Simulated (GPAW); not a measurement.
# Calculated records

```
Angle-resolved view of monolayer T-SnSe2, strain -4 %
1.0
     3.65856    0.00000    0.00000
    -1.82928    3.16841    0.00000
     0.00000    0.00000   18.05573
Se Sn
2 1
Direct
  0.33333 0.66667 0.59030
  0.66667 0.33333 0.40970
  0.00000 0.00000 0.50000
# method: DFT, PBEsol, PAW datasets of GPAW, plane waves, scalar-relativistic
# program: GPAW 26.7.0
# settings of one run: cutoff 420 eV, 12×12×1 k-mesh, Fermi-Dirac occupations, smearing width 0.02 eV, gpaw pw, DOS method Gaussian, spectral half width 0.2 eV, supercell matrix ([1, 0, 0], [0, 1, 0], [0, 0, 1]), weights of the smooth orbitals' Fourier coefficients, renormalised
# cost: 2 runs, 2.5 min in all on 2 MPI ranks of Intel Xeon at 2.80GHz (Skylake/Cascade Lake), shared host (the runs of this entry)
# notes: Spin–orbit coupling is left out, which matters for the heavy atoms here. The affinity uses the Kohn–Sham gap, which is too small, so the true affinity is lower and the true ionisation potential usually higher.
# ionisation potential: 5.56 eV
# electron affinity (Kohn–Sham): 5.01 eV
```

[Logs are printed without paths, hosts, clocks, repeated set-up lines and the standing remarks that a program may print on its own settings, such as how far it seeks lower states.]

[Hosts, paths, dates, database ids (printed as entryN), source tags and the programs' standing remarks are cut or masked in the printed files.]

[Maps of the electrostatic potential energy from the unnamed code leave out the sawtooth potential of an applied field or a dipole correction, so their vacuum need not be flat; work functions include it.]
